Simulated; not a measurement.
# V_N in AlN (P6_3mc), charge −1, part 2 of 2

How does the lattice of AlN (P6_3mc) respond to V_N at charge −1, and which states lie at the filling edge? The model is a cell of 96 host atoms with 1 N taken out.

Plane-wave PAW DFT, r2SCAN; relaxation and single points of a defect supercell at fixed charge in a uniform background.

So far: The structure; Relaxing the atoms, r2SCAN.

## Step 3: Single point

Level of this step: plane-wave PAW DFT, r2SCAN; single point of a charged defect supercell on the structure relaxed with r2SCAN; PAW set soft_1.

Defect states can disperse in a cell of this size, so the energy is taken again at a 2×2×2 shifted mesh, on the relaxed structure. This run also reports how far each state near the gap is spread, and the spin density at the nuclei.

The sampling is now a 2×2×2 shifted mesh.

Contents of qm1_M2.point/input.yaml:

```yaml
crystal:
  checkpoint: "../qm1_M2.relax.run"
  host: checkpoint
total_charge: -1
basis:
  ecutwfc: 500
  xc_grid: 2
hamiltonian:
  xc: r2scan
  pseudopotentials: { kind: paw, paw: { folder: soft_1 } }
kpoints:
  mp_grid: { grid: [2, 2, 2], shift: [0.5, 0.5, 0.5] }
magnetization:
  spin_polarized: true
  initial_magnetization: 2
  spin_locking: { lock_magnetization: hard }
scf:
  occupations: { method: fermi_dirac, width: 0.01 }
  max_iter: 60
output:
  forces: true
  eigenvalues: true
  charged_corrections:
    epsilon: [4.49, 4.49, 4.72]
    static_epsilon: [8.15, 8.15, 9.65]
    defect_position: [0.666667, 0.5, 0.440398]
  eigenstates: { localisation: true }
  populations: true
  efg: {}
checkpoint:
  read: "../qm1_M2.relax.run"
  write: "../qm1_M2.point.run"
  compress: false
  write_wavefunctions: false
  write_every: 100000
```

Started as:

```sh
dft run input.yaml --threads 8 --pin off --max-ram 15073MiB --backend cpu --events-out ev --progress --plain --runs-dir out
```

Numbers of over 12 decimals in the logs are rounded to 6 here.

The log of the run:

```text
[...]
crystal.checkpoint: the structure is that of <dir>, a `relax` run, at its step 10: its result, under r2scan at a charge of -1 e; 95 atoms read, 0 with a starting moment; crystal.structure_sha256 for this input is
[...]
Crystal: 95 atoms, lattice volume = 998.542 Å³
Basis set: ecut = 500 eV, 25363 PW (Γ), exchange–correlation on 160×160×150 points (8 copies of the dense FFT grid, shifted against one another)
Bands: 286, of which v1, the nominal top of the filled ones, is band 190 counted from 1 (189 counted from 0)
Symmetry: 1 space group operations
[...]
k-points: 4 of 8 (time reversal used)
[...]
Stability of the state it starts from, as read at its close in the collinear treatment: not read, because the mixer in use, unlike msr1, does not test its closes by its own steps (another_mixer); its run was given moments
Starting moments: Σ|m| = 2 μB on 95 of 95 sites; this step starts from the density that it was given
[...]
SCF iter   8: F=-44165.243480 eV  HF=-44165.243480 eV  |F-HF|=5.75e-10  |Δ(HF+E_count)|=   4.57e-8  Δρ=7.09e-7 (↑6.57e-7 ↓7.09e-7)  dr2=1.38e-8  dr2_τ=8.61e-11  dr2_m=5.17e-10  M=2.000 μB ∫|m|=2.179 μB  ethr=2.22e-11  ⟨swp⟩=3.2  Hψ=5058  notcnv=0
SCF 1 converged in 8 iterations: F = -44165.243480 eV  dr2 = 1.38e-8
[...]
this state was not tested for a lower state beside it, because the mixer in use, unlike msr1, does not test its closes by its own steps (another_mixer; see scf.mixing.algorithm and scf.lower_state_search)
SCF converged after 8 iterations
Magnetization: 2.0000 μB (191.0000 up, 189.0000 down)
Absolute magnetization: 2.1890 μB (∫|ρ↑−ρ↓|, with the PAW one-centre terms)
[...]
Per-site moments (μB) at R_I (Å): [(3.054875236378257e-5, 0.779258), (4.902216345094174e-5, 0.778228), (-0.00046303, 0.778950), [... 92 left out ...]
Free energy (F): -44165.243480 eV
[...]
Internal energy: -44165.243480 eV  (E = F + TS)
E sigma→0 (E₀):  -44165.243480 eV
Fermi energy:    10.902591 (↑ 10.905663, ↓ 9.447285) eV
[...]
--- Forces (eV/Å), atoms counted from 1 ---
  atom   1  Al    -0.00074006    -0.00315836    -0.00336697
  atom   2  Al     0.00189173    -0.00471623    -0.00257289
  [... 49 atoms left out ...]
  atom  52  Al    -0.01762053     0.01901157    -0.01498324
  [... 2 atoms left out ...]
  atom  55  N     -0.01134940    -0.00713559     0.00251881
  [... 1 atom left out ...]
  atom  57  N      0.00746288    -0.00385985    -0.00144879
  [... 16 atoms left out ...]
  atom  74  Al    -0.01185597    -0.02387687     0.00419124
  [... 2 atoms left out ...]
  atom  77  Al     0.00393170    -0.02115785    -0.00055910
  atom  78  Al    -0.00521442    -0.00194884     0.00959951
  atom  79  N     -0.01777244     0.00578291     0.00434760
  [... 2 atoms left out ...]
  atom  82  N      0.00463687     0.01194397     0.00849590
  [... 2 atoms left out ...]
  atom  85  Al     0.00306010     0.00088571    -0.01183392
  [... 9 atoms left out ...]
  atom  95  N      0.00990163     0.00876077     0.01731351
  max |Σ_I F_I| component: 9.34e-3 eV/Å
--- PAW observables at the nuclei: V_zz in 10²¹ V/m², potentials from the cell's mean, atoms counted from 1 ---
  [... 102 lines on atoms farther from the defect left out ...]
  atom  52  Al V_zz =    +1.103436   η = 0.7160   by run symmetry: allowed
            electrostatic potential = -1230.669524 V   contact ρ = 10109.307855 e/Å³   contact ρ_s (e/Å³): all electrons +2.229586, valence +2.157311
  [... 4 lines on atoms farther from the defect left out ...]
  atom  55  N  V_zz =    +0.755249   η = 0.1240   by run symmetry: allowed
[...]
atom  57  N  V_zz =    +0.815078   η = 0.1769   by run symmetry: allowed
[...]
atom  74  Al V_zz =    +0.975776   η = 0.6115   by run symmetry: allowed
[...]
atom  77  Al V_zz =    +1.471906   η = 0.2980   by run symmetry: allowed
[...]
atom  78  Al V_zz =    +1.174992   η = 0.7585   by run symmetry: allowed
[...]
atom  79  N  V_zz =    +0.675636   η = 0.2754   by run symmetry: allowed
[...]
atom  82  N  V_zz =    +0.787392   η = 0.1939   by run symmetry: allowed
[...]
atom  85  Al V_zz =    +1.062324   η = 0.3761   by run symmetry: allowed
[...]
atom  95  N  V_zz =    +0.523217   η = 0.8131   by run symmetry: allowed
[...]
F Makov-Payne    = n/a  (the rows are of the electrons' constant alone; dft place-levels tells what screens the charge)
[...]
--- Band table (eV; the first three rows and the last of 8) ---
[...]
[... further k-points left out ...]
--- Löwdin populations: 95 sites ---
  site symbol       q [e]    m [muB]
     0     Al      1.8727     0.0002
     1     Al      1.8718     0.0001
  [... 49 atoms left out ...]
    51     Al      2.2289     0.2965
  [... 2 atoms left out ...]
    54      N      6.0550     0.0098
  [... 1 atom left out ...]
    56      N      6.0533     0.0085
  [... 16 atoms left out ...]
    73     Al      2.2336     0.3484
  [... 2 atoms left out ...]
    76     Al      2.2466     0.2929
    77     Al      2.2304     0.2846
    78      N      6.0594     0.0325
  [... 2 atoms left out ...]
    81      N      6.0555     0.0115
  [... 2 atoms left out ...]
    84     Al      1.9109     0.0270
  [... 9 atoms left out ...]
    94      N      6.0634     0.0401
  spilling = 0.008672 (of n_electrons = 380.000000)
```

Elapsed: 2.8 min, on 8 threads of Arm Neoverse V2, shared host; peak memory 12 GiB.

Under r2SCAN at a 2×2×2 shifted mesh the largest force component on this structure is 0.03 eV/Å.

States next to the filling edge at the first k-point, on the run's own zero (eigenstates.tsv). The participation number counts the atoms that a state is spread over, of 95; bands count from 0.

| spin | band | energy (eV) | occupation | participation | largest share on | share |
| --- | --- | --- | --- | --- | --- | --- |
| down | 183 | 6.419 | 1.00 | 51.5 | N79 | 0.04 |
| down | 184 | 6.510 | 1.00 | 56.4 | N32 | 0.03 |
| down | 185 | 6.532 | 1.00 | 40.4 | N91 | 0.07 |
| down | 186 | 6.559 | 1.00 | 50.5 | N94 | 0.05 |
| down | 187 | 6.613 | 1.00 | 55.4 | N94 | 0.04 |
| down | 188 | 7.368 | 1.00 | 12.2 | Al77 | 0.15 |
| down | 189 | 11.559 | 0.00 | 13.7 | Al74 | 0.17 |
| down | 190 | 11.768 | 0.00 | 14.3 | Al52 | 0.14 |
| down | 191 | 11.851 | 0.00 | 13.2 | Al77 | 0.16 |
| down | 192 | 12.895 | 0.00 | 88.9 | N45 | 0.02 |
| down | 193 | 12.940 | 0.00 | 81.4 | Al64 | 0.02 |
| up | 185 | 6.502 | 1.00 | 52.3 | N91 | 0.05 |
| up | 186 | 6.541 | 1.00 | 50.7 | N94 | 0.04 |
| up | 187 | 6.590 | 1.00 | 58.1 | N80 | 0.03 |
| up | 188 | 6.892 | 1.00 | 18.5 | Al77 | 0.11 |
| up | 189 | 10.228 | 1.00 | 11.5 | Al78 | 0.15 |
| up | 190 | 10.254 | 1.00 | 11.3 | Al52 | 0.16 |
| up | 191 | 11.552 | 0.00 | 13.7 | Al78 | 0.13 |
| up | 192 | 12.659 | 0.00 | 35.1 | Al74 | 0.08 |
| up | 193 | 12.858 | 0.00 | 88.6 | N45 | 0.02 |
| up | 194 | 12.949 | 0.00 | 73.2 | Al74 | 0.04 |
| up | 195 | 13.038 | 0.00 | 79.0 | Al74 | 0.03 |

Under r2SCAN at the first k-point of a 2×2×2 shifted mesh, the highest filled state is spin up, spread over 11 of 95 atoms, and the lowest empty one, 1.30 eV above it, is spin up, spread over 14 of 95 atoms.

Valence electrons by atom (Löwdin), nearest atoms first, with the excess over far atoms of the same element, which can also hold differences between inequivalent host sites (the log counts sites from 0):

| atom | distance from the centre (Å) | electrons | excess |
| --- | --- | --- | --- |
| Al77 | 1.74 | 2.247 | 0.375 |
| Al78 | 1.79 | 2.230 | 0.359 |
| Al52 | 1.82 | 2.229 | 0.358 |
| Al74 | 1.87 | 2.234 | 0.362 |
| Al85 | 3.02 | 1.911 | 0.040 |
| N82 | 3.05 | 6.056 | -0.017 |
| N57 | 3.05 | 6.053 | -0.019 |
| N55 | 3.07 | 6.055 | -0.018 |

The largest moments in the atoms' spheres: N94 0.05, Al74 0.05, N31 0.05, N83 0.04, Al52 0.04, N58 0.04 μB.

Isotropic hyperfine couplings from the contact spin densities (Fermi contact term with core polarisation, no dipolar part), the largest:

| atom | isotope | distance from the centre (Å) | contact spin density (e/Å³) | A (MHz) |
| --- | --- | --- | --- | --- |
| Al74 | 27Al | 1.87 | 2.45 | 211.5 |
| Al52 | 27Al | 1.82 | 2.23 | 192.6 |
| Al78 | 27Al | 1.79 | 2.02 | 174.3 |
| Al77 | 27Al | 1.74 | 1.15 | 99.3 |
| N94 | 14N | 3.15 | 0.647 | 15.5 |
| Al29 | 27Al | 4.81 | 0.175 | 15.1 |
| Al5 | 27Al | 4.82 | 0.165 | 14.3 |
| N31 | 14N | 3.17 | 0.585 | 14.0 |
| N83 | 14N | 3.13 | 0.584 | 14.0 |
| N58 | 14N | 3.13 | 0.574 | 13.8 |

From the caveats of place-levels on the r2SCAN run of this state at a 2×2×2 shifted mesh, each cut to its opening words:

- charge −1 (2 μB): how wide its charge is, is not read beside other atoms or cores, and a band state would take no correction
- charge −1 (2 μB): its displacements don't fall off away from the defect: farther atoms stand 0.015 Å off the host's places
- charge −1 (2 μB): flagged: stability check not made

## Step 4: Outcome

- charge: −1
- total moment: 2.00 μB, locked in the input
- energy gained in the first finished relaxation of this state as set up: 2.81 eV, from the randomly displaced start
- largest displacement from the ideal sites: 0.18 Å
- atoms nearest to the centre: Al 1.74, Al 1.79, Al 1.82, Al 1.87, Al 3.02, N 3.05, N 3.05, N 3.07, N 3.08, N 3.08, N 3.09, N 3.10 Å
- correction by place-levels, image charge and alignment (r2SCAN): 0.29 eV
- highest filled state at the first k-point: spin up, spread over 11 of 95 atoms
- lowest empty state at the first k-point: 1.30 eV above it, spin up, spread over 14 of 95 atoms
- largest contact hyperfine coupling: 212 MHz (27Al, Al74)

In words: At charge −1 the cell relaxes by 2.81 eV from its start (a figure that depends in part on that start) in its first finished relaxation; after the last one (r2SCAN) atoms stand up to 0.18 Å from the ideal sites; at the first k-point the highest filled state is spread over 11 of 95 atoms and the lowest empty one lies 1.30 eV above it. place-levels (r2SCAN) holds charge −1 at 2 μB (lowest) and 0 μB (0.12 eV over the lowest), and puts (0/−1) at 4.16 eV above the valence top, with a gap of 4.87 eV. The energy fell by 2.813 eV from the randomly displaced start; against the sites as typed, Al77 ends farthest off, by 0.18 Å, once the mean shift is taken out. Keep in mind: r2SCAN makes the gap too small and tends to spread out bound carriers.

[Logs are printed without paths, hosts, clocks, repeated set-up lines and the standing remarks that a program may print on its own settings, such as how far it seeks lower states.]

[Hosts, paths, dates, database ids (printed as entryN), source tags and the programs' standing remarks are cut or masked in the printed files.]

[A defect's name tells the site on which it was built; relaxed atoms can leave that site.]

[For some hosts the program warned that the k-mesh of the response run may be too coarse for force constants and the static dielectric constant; such warnings are not shown here.]
